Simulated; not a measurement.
# V_Ca-I_O in CaO (Fm-3m), charge −1

Aim: the structure, spin and electronic states of V_Ca-I_O in CaO (Fm-3m) with charge −1. The model is a cell of 54 host atoms with 1 site emptied and I put on another atom's site.

Program: an electronic-structure code. Level of theory: plane-wave PAW DFT, r2SCAN; relaxation and single points of a defect supercell at fixed charge in a uniform background. Results are calculated unless marked as measured.

## (1) The starting structure

The cell holds 53 atoms: 26 Ca, 26 O and 1 I. Cell: a = 10.173 Å, b = 10.173 Å, c = 10.173 Å, α = 60.0°, β = 60.0°, γ = 60.0°. It derives from CaO (space group Fm-3m). Nearest the centre at fractional (0.583, 0.583, 0.417): I28 at 1.20 Å, O32 at 2.68 Å, O44 at 2.68 Å, O34 at 2.68 Å, Ca35 at 2.68 Å, O46 at 2.68 Å, Ca47 at 2.68 Å, Ca45 at 2.68 Å. The cell carries charge −1.

Coordinates:

```xyz
53
Lattice="0.0000 7.1931 7.1931 7.1931 0.0000 7.1931 7.1931 7.1931 0.0000" Properties=species:S:1:pos:R:3 pbc="T T T"
Ca    0.0000    0.0000    0.0000
O     2.3977    2.3977    2.3977
Ca    2.3977    2.3977    0.0000
O     4.7954    4.7954    2.3977
Ca    4.7954    4.7954    0.0000
O     7.1931    7.1931    2.3977
Ca    2.3977    0.0000    2.3977
O     4.7954    2.3977    4.7954
Ca    4.7954    2.3977    2.3977
O     7.1931    4.7954    4.7954
Ca    7.1931    4.7954    2.3977
O     9.5908    7.1931    4.7954
Ca    4.7954    0.0000    4.7954
O     7.1931    2.3977    7.1931
Ca    7.1931    2.3977    4.7954
O     9.5908    4.7954    7.1931
Ca    9.5908    4.7954    4.7954
O    11.9885    7.1931    7.1931
Ca    0.0000    2.3977    2.3977
O     2.3977    4.7954    4.7954
Ca    2.3977    4.7954    2.3977
O     4.7954    7.1931    4.7954
Ca    4.7954    7.1931    2.3977
O     7.1931    9.5908    4.7954
Ca    2.3977    2.3977    4.7954
O     4.7954    4.7954    7.1931
Ca    4.7954    4.7954    4.7954
I     7.1931    7.1931    7.1931
Ca    7.1931    7.1931    4.7954
O     9.5908    9.5908    7.1931
Ca    4.7954    2.3977    7.1931
O     7.1931    4.7954    9.5908
Ca    7.1931    4.7954    7.1931
O     9.5908    7.1931    9.5908
Ca    9.5908    7.1931    7.1931
O    11.9885    9.5908    9.5908
Ca    0.0000    4.7954    4.7954
O     2.3977    7.1931    7.1931
Ca    2.3977    7.1931    4.7954
O     4.7954    9.5908    7.1931
Ca    4.7954    9.5908    4.7954
O     7.1931   11.9885    7.1931
Ca    2.3977    4.7954    7.1931
O     4.7954    7.1931    9.5908
Ca    4.7954    7.1931    7.1931
O     7.1931    9.5908    9.5908
Ca    7.1931    9.5908    7.1931
O     9.5908   11.9885    9.5908
Ca    4.7954    4.7954    9.5908
O     7.1931    7.1931   11.9885
O     9.5908    9.5908   11.9885
Ca    9.5908    9.5908    9.5908
O    11.9885   11.9885   11.9885
```

The host's dielectric constants go in as inputs: 3.85 for the electrons alone, 16.67 with the ions, computed on the host (DFPT, PBEsol, on the r2SCAN cell), and a cell off the functional's own equilibrium shifts the ionic part.

The cell's shortest repeat is 10.2 Å.

## (2) Geometry, r2SCAN

Each atom starts 0.05 Å or so off its site in a random direction: a symmetric start keeps its symmetry, and would miss off-centre moves and Jahn–Teller distortions. Forces are taken at one point at (¼, ¼, ¼). The cell holds 1 electron more than the neutral one, with a uniform background that keeps it neutral on the whole.

qm1.relax/input.yaml reads:

```yaml
crystal:
  lattice:
    - [0.0, 2.39769239, 2.39769239]
    - [2.39769239, 0.0, 2.39769239]
    - [2.39769239, 2.39769239, 0.0]
  atoms:
    - { symbol: Ca, position: [0.0, 0.0, 0.0] }
    - { symbol: O, position: [0.5, 0.5, 0.5] }
  supercell: [3, 3, 3]
  defects: [{ vacancy: 50 }, { substitution: { at: 27, symbol: I } }]
total_charge: -1
basis:
  ecutwfc: 500
  xc_grid: 2
hamiltonian:
  xc: r2scan
  pseudopotentials: { kind: paw, paw: { folder: soft_1 } }
kpoints:
  mp_grid: { grid: [1, 1, 1], shift: [0.25, 0.25, 0.25] }
scf:
  occupations: { method: fixed }
  max_iter: 80
output:
  forces: true
  charged_corrections:
    epsilon: 3.85
    static_epsilon: 16.67
    defect_position: [0.583333, 0.583333, 0.416667]
relax:
  f_tol: 0.02
  max_steps: 80
  random_displacement: { amplitude: 0.05, seed: 6996 }
checkpoint:
  write: "../qm1.relax.run"
  compress: false
  write_wavefunctions: true
  write_every: 100000
```

Launch:

```
> dft run input.yaml --threads 4 --pin off --max-ram 15073MiB --backend cpu --events-out ev --progress --plain --runs-dir out
```

Numbers of over 12 decimals in the logs are rounded to 6 here.

What it wrote:

```text
[... repeated set-up lines and file paths are left out, and long positions are rounded to six places ...]
Engine: dft, aarch64-unknown-linux-gnu
Pseudopotentials: kind: paw
Pseudopotential: Ca, paw, valence charge 10, recommended cutoff 500 eV (meta_gga), soft_1/Ca.paw
Pseudopotential: O, paw, valence charge 6, recommended cutoff 500 eV (meta_gga), soft_1/O.paw
Pseudopotential: I, paw, valence charge 17, recommended cutoff 500 eV (meta_gga), soft_1/I.paw
Functional definition: r2SCAN
  parameter k0 = 0.174
  parameter k1 = 0.065
  parameter a1 = 4.9479
  exchange = r2scan_x(k0 = k0, k1 = k1, a1 = a1)
  correlation = r2scan_c
Crystal: 53 atoms, lattice volume = 744.345 Å³
Basis set: ecut = 500 eV, 18883 PW (Γ), exchange–correlation on 150×150×150 points (8 copies of the dense FFT grid, shifted against one another)
Bands: 270, of which v1, the nominal top of the filled ones, is band 217 counted from 1 (216 counted from 0)
Symmetry: 1 space group operations
k-points: 1
Non-local potential: Ca, projectors of the file, l = 0: 3, l = 1: 2, l = 2: 2
Non-local potential: O, projectors of the file, l = 0: 2, l = 1: 2, l = 2: 1
Non-local potential: I, projectors of the file, l = 0: 2, l = 1: 2, l = 2: 2, l = 3: 1
PAW form: soft (Blöchl's): semilocal exchange-correlation on the pseudo side does not see the compensation charge
PAW frozen core: Ca, regenerated for the run's functional (the file was generated under x = pbe(κ = 0.804, μ = 0.219515), c = pbe(β = 0.066725))
PAW frozen core: O, regenerated for the run's functional (the file was generated under x = pbe(κ = 0.804, μ = 0.219515), c = pbe(β = 0.066725))
PAW frozen core: I, regenerated for the run's functional (the file was generated under x = pbe(κ = 0.804, μ = 0.219515), c = pbe(β = 0.066725))
PAW one-centre angular grid: Ca, 302 points (default); XC on 160 Gauss nodes
PAW one-centre angular grid: O, 302 points (default); XC on 160 Gauss nodes
PAW one-centre angular grid: I, 590 points (default); XC on 160 Gauss nodes
Initial density: superposition of atomic densities (chi_scale 0.1, normalization cell, long waves kept (reshape's long-wave potential 0.12 eV rms))
Initial wavefunctions: pseudopotential atomic-orbital guess
Functional: x = r2scan, c = r2scan; τ floored in thin density (d = 2e-4 eV/Å³)
SCF iter   1: F=—  HF=-69758.675281 eV  |F-HF|=—  |Δ(HF+E_count)|=         —  Δρ=9.10e-2  dr2=6.18e1  dr2_τ=1.43e0  ethr=3.10e-3  ⟨swp⟩=12.0  Hψ=1452  notcnv=0  defer=50
preconditioner: auto → Resta (q_TF=auto, 2.494 Å⁻¹)  ε∞=3.1  [insulator: Δε(μ)=1.411 eV  Ē_g=18.009 eV  n_scr=180 (ndim 8)  ℏωp=26.3 eV  f_vac=0.001  ε∞_Penn≈3.1]
SCF iter   2: F=—  HF=-69751.648829 eV  |F-HF|=—  |Δ(HF+E_count)|=    7.03e0  Δρ=3.93e-2  dr2=1.34e1  dr2_τ=1.97e0  ethr=3.10e-3  ⟨swp⟩=6.0  Hψ=685  notcnv=0  defer=50
SCF iter   3: F=—  HF=-69750.726589 eV  |F-HF|=—  |Δ(HF+E_count)|=   9.22e-1  Δρ=1.82e-2  dr2=2.72e0  dr2_τ=1.87e-1  ethr=3.08e-3  ⟨swp⟩=3.0  Hψ=385  notcnv=0  defer=50
SCF iter   4: F=—  HF=-69751.582247 eV  |F-HF|=—  |Δ(HF+E_count)|=   8.56e-1  Δρ=6.76e-3  dr2=2.98e-1  dr2_τ=2.84e-2  ethr=6.28e-4  ⟨swp⟩=6.0  Hψ=590  notcnv=0  defer=50
SCF iter   5: F=—  HF=-69751.640673 eV  |F-HF|=—  |Δ(HF+E_count)|=   5.84e-2  Δρ=3.83e-3  dr2=9.98e-2  dr2_τ=1.18e-2  ethr=6.86e-5  ⟨swp⟩=3.0  Hψ=325  notcnv=0  defer=51
SCF iter   6: F=—  HF=-69751.627981 eV  |F-HF|=—  |Δ(HF+E_count)|=   1.27e-2  Δρ=6.15e-4  dr2=2.20e-3  dr2_τ=2.65e-4  ethr=2.30e-5  ⟨swp⟩=3.0  Hψ=379  notcnv=0  defer=51
SCF iter   7: F=—  HF=-69751.631403 eV  |F-HF|=—  |Δ(HF+E_count)|=   3.42e-3  Δρ=1.62e-4  dr2=1.75e-4  dr2_τ=1.68e-5  ethr=5.07e-7  ⟨swp⟩=3.0  Hψ=455  notcnv=0  defer=51
SCF iter   8: F=—  HF=-69751.631508 eV  |F-HF|=—  |Δ(HF+E_count)|=   1.05e-4  Δρ=1.16e-4  dr2=8.56e-5  dr2_τ=8.84e-6  ethr=4.03e-8  ⟨swp⟩=4.0  Hψ=548  notcnv=0  defer=51
SCF iter   9: F=-69751.631495 eV  HF=-69751.631494 eV  |F-HF|=5.36e-7  |Δ(HF+E_count)|=   1.41e-5  Δρ=2.18e-5  dr2=4.86e-6  dr2_τ=3.12e-7  ethr=2.30e-9  ⟨swp⟩=4.0  Hψ=907  notcnv=0
SCF 1 converged in 9 iterations: F = -69751.631495 eV  dr2 = 4.86e-6
  greatest PAW one-centre occupation: 0.999 electrons in one spin orbital (limit 2), on the I atom at site 27 (counted from 0), in its partial waves of l = 2
relax step   1: F+E_penalty+E_count = -69751.63149478 eV  Δ(F+E_penalty+E_count) = +0.000e0 eV  max|allowed force component| = 9.961e0 eV/Å  Δτ_max = 0.0000 Å  (9 SCF iters, dr2 threshold 1.00e-5 eV, accepted)
[... the SCF cycles and remarks between the steps are left out from here to the last step ...]
relax step   2: F+E_penalty+E_count = -69757.83305100 eV  Δ(F+E_penalty+E_count) = -6.202e0 eV  max|allowed force component| = 3.244e0 eV/Å  Δτ_max = 0.1949 Å  (6 SCF iters, dr2 threshold 1.00e-4 eV, accepted)
relax step   3: F+E_penalty+E_count = -69760.15195347 eV  Δ(F+E_penalty+E_count) = -2.319e0 eV  max|allowed force component| = 1.819e0 eV/Å  Δτ_max = 0.1949 Å  (6 SCF iters, dr2 threshold 1.00e-4 eV, accepted)
relax step   4: F+E_penalty+E_count = -69760.86124226 eV  Δ(F+E_penalty+E_count) = -7.093e-1 eV  max|allowed force component| = 1.132e0 eV/Å  Δτ_max = 0.1950 Å  (6 SCF iters, dr2 threshold 1.00e-4 eV, accepted)
relax step   5: F+E_penalty+E_count = -69761.19785912 eV  Δ(F+E_penalty+E_count) = -3.366e-1 eV  max|allowed force component| = 6.092e-1 eV/Å  Δτ_max = 0.1986 Å  (6 SCF iters, dr2 threshold 1.00e-4 eV, accepted)
relax step   6: F+E_penalty+E_count = -69761.36718648 eV  Δ(F+E_penalty+E_count) = -1.693e-1 eV  max|allowed force component| = 2.117e-1 eV/Å  Δτ_max = 0.2000 Å  (6 SCF iters, dr2 threshold 1.00e-4 eV, accepted)
relax step   7: F+E_penalty+E_count = -69761.39406467 eV  Δ(F+E_penalty+E_count) = -2.688e-2 eV  max|allowed force component| = 5.050e-2 eV/Å  Δτ_max = 0.1047 Å  (6 SCF iters, dr2 threshold 5.42e-6 eV, accepted)
relax step   8: F+E_penalty+E_count = -69761.39461640 eV  Δ(F+E_penalty+E_count) = -5.517e-4 eV  max|allowed force component| = 2.061e-2 eV/Å  Δτ_max = 0.0059 Å  (6 SCF iters, accepted)
relax step   9: F+E_penalty+E_count = -69761.39437411 eV  Δ(F+E_penalty+E_count) = +2.423e-4 eV  max|allowed force component| = 4.243e-2 eV/Å  Δτ_max = 0.0071 Å  (6 SCF iters, rejected (line search))
SCF iter   1: F=—  HF=-69761.392746 eV  |F-HF|=—  |Δ(HF+E_count)|=         —  Δρ=2.01e-4  dr2=2.45e-4  dr2_τ=3.24e-3  ethr=6.26e-7  ⟨swp⟩=6.0  Hψ=606  notcnv=0  defer=51
SCF iter   2: F=—  HF=-69761.393195 eV  |F-HF|=—  |Δ(HF+E_count)|=   4.49e-4  Δρ=9.41e-5  dr2=5.48e-5  dr2_τ=5.14e-6  ethr=5.65e-8  ⟨swp⟩=2.0  Hψ=507  notcnv=0  defer=51
SCF iter   3: F=—  HF=-69761.394639 eV  |F-HF|=—  |Δ(HF+E_count)|=   1.44e-3  Δρ=3.99e-5  dr2=8.64e-6  dr2_τ=1.41e-6  ethr=1.26e-8  ⟨swp⟩=2.0  Hψ=441  notcnv=0  defer=51
SCF iter   4: F=—  HF=-69761.394640 eV  |F-HF|=—  |Δ(HF+E_count)|=   9.62e-7  Δρ=1.62e-5  dr2=1.39e-6  dr2_τ=2.18e-7  ethr=1.99e-9  ⟨swp⟩=2.0  Hψ=332  notcnv=0  defer=51
SCF iter   5: F=-69761.394640 eV  HF=-69761.394640 eV  |F-HF|=2.51e-8  |Δ(HF+E_count)|=   2.60e-7  Δρ=3.15e-6  dr2=6.69e-8  dr2_τ=1.28e-8  ethr=2.30e-11  ⟨swp⟩=3.0  Hψ=1018  notcnv=0
SCF 10 converged in 5 iterations: F = -69761.394640 eV  dr2 = 6.69e-8
relax step  10: F+E_penalty+E_count = -69761.39464044 eV  Δ(F+E_penalty+E_count) = -2.404e-5 eV  max|allowed force component| = 1.065e-2 eV/Å  Δτ_max = 0.0028 Å  (5 SCF iters, accepted)
NSCF: frozen V_eff on 1 k-points
the band table was solved once a step of the walk had ended and its energy, with any forces and stress, was formed, with the checks that follow a solve (1245 applications of the Hamiltonian). They found nothing against the state; [...]
iter 1 solved again at ethr=1.54e-11 eV; its pass at ethr=3.10e-3 eV (dr2=6.69e-8 eV) is discarded
SCF iter   1: F=—  HF=-69761.394640 eV  |F-HF|=—  |Δ(HF+E_count)|=         —  Δρ=3.15e-6  dr2=6.69e-8  dr2_τ=1.28e-8  ethr=1.54e-11  ⟨swp⟩=1.0  Hψ=751  notcnv=0
SCF iter   2: F=-69761.394640 eV  HF=-69761.394640 eV  |F-HF|=1.61e-8  |Δ(HF+E_count)|=   1.90e-8  Δρ=1.93e-6  dr2=2.52e-8  dr2_τ=1.89e-9  ethr=1.54e-11  ⟨swp⟩=4.0  Hψ=709  notcnv=0
SCF 11 converged in 2 iterations: F = -69761.394640 eV  dr2 = 2.52e-8
NSCF: frozen V_eff on 1 k-points
the band table was solved once a step of the walk had ended and its energy, with any forces and stress, was formed, with the checks that follow a solve (905 applications of the Hamiltonian). They found nothing against the state; [...]
SCF converged after 2 iterations
Free energy (F): -69761.394640 eV
Harris-Foulkes:  -69761.394640 eV  (|F-HF|=1.61e-8)
Internal energy: -69761.394640 eV  (E = F + TS)
E sigma→0 (E₀):  -69761.394640 eV
Fermi energy:    8.021693 eV
--- Per-component energies (eV) ---
  E_band       = -3232.879643
  E_kinetic    = 11289.361769
  E_local      = -25107.175800  (includes V_loc(G=0)·N_el)
  E_nonlocal   = 3796.634569
  E_hartree    = 8601.064776
  E_xc         = -5320.199541
  E_vxc        = -7549.858318  (∫ρ·V_xc dr)
  E_paw        = -31741.663064  (= ΣΔE_a)
  E_vpaw       = -3326.262010  (= ΣTr[D̂ρ^β])
  E_aug_tail   = 0.006120  (compensation charges beyond the density's cutoff)
  E_vtau       = 462.284333  (kinetic-family band-sum trace: ∫τ·v_τ [+ j·A + Jᵃ·Aᵃ] dr)
  E_ewald      = -31272.928786
  E_core_change = -6.494683  (= ΣΔE_core)
  E_smearing   = -0.000000  (= −TS)
  E_closure    = -0.000000  (closes the sum)
  E_deformation_potential = -19.222270  (in the stress; not in F)
  Σ components = -69761.394640   (vs F -69761.394640, Δ=0.00e0)
--- Forces (eV/Å), atoms counted from 1 ---
  atom   1  Ca    -0.00363063     0.00355280     0.00298783
  atom   2  O      0.00243545     0.00013254     0.00164064
  [... 25 atoms left out ...]
  atom  28  I     -0.01023065     0.00555163    -0.00012261
  [... 3 atoms left out ...]
  atom  32  O     -0.00334183     0.00296623     0.00360621
  atom  33  Ca     0.00188529    -0.00468905    -0.00250812
  atom  34  O     -0.00281258     0.00158708     0.00106367
  atom  35  Ca     0.00851795    -0.00105417     0.00227584
  [... 8 atoms left out ...]
  atom  44  O      0.00264299     0.00044768     0.00252360
  atom  45  Ca     0.00497712    -0.00100543    -0.00571601
  atom  46  O     -0.00245067    -0.00206334     0.00106474
  atom  47  Ca     0.00202078    -0.00298798    -0.00173458
  [... 1 atom left out ...]
  atom  49  Ca     0.00139369    -0.00412129    -0.00409723
  [... 4 atoms left out ...]
  max |Σ_I F_I| component: 1.97e-2 eV/Å
--- Charged-cell corrections in eV (Makov–Payne, q = -1.000 e, ε = 16.670) ---
  F (periodic)     = -69761.394640  (uncorrected; the corrections below are reported, never added to it)
  E_corr1          = +0.137647  (monopole, q²α_M/2εL)
  F Makov-Payne    = -69761.256993  (F + E_corr1; no measured alignment; for a localised charge, not one spread in a band: unchecked)
  no potential alignment in this run, which stands beside a crystal: run the host's input off dft write-host-input, and read the two finished runs by dft place-levels (neither reads a slab, a wire or a sheet, whose cell leaves a vacuum)
--- Band table (eV) ---
  k-point 0: bands = ["-36.7512", "-36.7498", "-36.7479", "-36.7458", [... 262 left out ...] "15.8091", "15.8453", "15.8901", "15.9115"]
--- Relaxed structure (10 steps of the walk, 9 accepted, 0 SCFs on fresh bases) ---
  F+E_penalty+E_count = -69761.39464044 eV   max|allowed force component| = 1.065e-2 eV/Å
  atoms:
    - { symbol: Ca, position: [-0.002672, -0.001529, 0.002594] }
    - { symbol: O, position: [0.164268, 0.165433, 0.169432] }
    [... 25 atoms left out ...]
    - { symbol: I, position: [0.571243, 0.572483, 0.429220] }
    [... 3 atoms left out ...]
    - { symbol: O, position: [0.480837, 0.854935, 0.146404] }
    - { symbol: Ca, position: [0.313223, 0.682464, 0.318648] }
    - { symbol: O, position: [0.481372, 0.855301, 0.518565] }
    - { symbol: Ca, position: [0.312864, 0.682099, 0.687081] }
    [... 8 atoms left out ...]
    - { symbol: O, position: [0.853759, 0.481976, 0.146372] }
    - { symbol: Ca, position: [0.681408, 0.314343, 0.318570] }
    - { symbol: O, position: [0.854123, 0.482490, 0.518662] }
    - { symbol: Ca, position: [0.681077, 0.313978, 0.687102] }
    [... 1 atom left out ...]
    - { symbol: Ca, position: [0.663250, 0.664375, 0.010454] }
    [... 4 atoms left out ...]
```

Run time: 2.9 min. Hardware: 4 threads of Arm Neoverse V1, shared host; peak memory 1.8 GiB; 11 min of CPU time.

Relaxation path:

| step | energy less that of the first step (eV) | largest force component (eV/Å) |
| --- | --- | --- |
| 1 | 0.0000 | 9.9615 |
| 2 | -6.2016 | 3.2440 |
| 3 | -8.5205 | 1.8189 |
| 4 | -9.2297 | 1.1321 |
| 5 | -9.5664 | 0.6092 |
| 6 | -9.7357 | 0.2117 |
| 7 | -9.7626 | 0.0505 |
| 8 | -9.7631 | 0.0206 |
| 9 | -9.7629 | 0.0424 |
| 10 | -9.7631 | 0.0107 |

Relaxation step 9 was tried and not accepted.

The atoms that moved most (Å, from the sites as typed, ahead of the random displacement, the mean shift of all atoms taken out):

| atom | dx | dy | dz | length |
| --- | --- | --- | --- | --- |
| I28 | 0.004 | 0.003 | 1.032 | 1.032 |
| O44 | -0.284 | 0.001 | 0.016 | 0.284 |
| O46 | 0.000 | 0.284 | 0.022 | 0.284 |
| O32 | 0.001 | -0.284 | 0.016 | 0.284 |
| O34 | 0.283 | -0.001 | 0.022 | 0.284 |
| Ca45 | -0.251 | 0.000 | -0.032 | 0.253 |
| Ca47 | -0.001 | 0.250 | -0.037 | 0.253 |
| Ca33 | 0.000 | -0.250 | -0.033 | 0.253 |

The largest force component ends at 0.0107 eV/Å, within the tolerance of 0.02 eV/Å. The energy fell by 9.76 eV, counted from the randomly displaced start.

Neighbours of the ideal centre at the end:

| atom | distance (Å) |
| --- | --- |
| I28 | 0.166 |
| Ca45 | 2.913 |
| Ca33 | 2.920 |
| Ca47 | 2.922 |
| Ca35 | 2.929 |
| O44 | 2.937 |
| O32 | 2.944 |
| O46 | 2.947 |
| O34 | 2.954 |

(Continued in part 2 of 2.)

[Logs are printed without paths, hosts, clocks, repeated set-up lines and the standing remarks that a program may print on its own settings, such as how far it seeks lower states.]

[Hosts, paths, dates, database ids (printed as entryN), source tags and the programs' standing remarks are cut or masked in the printed files.]

[A defect's name tells the site on which it was built; relaxed atoms can leave that site.]

[For some hosts the program warned that the k-mesh of the response run may be too coarse for force constants and the static dielectric constant; such warnings are not shown here.]
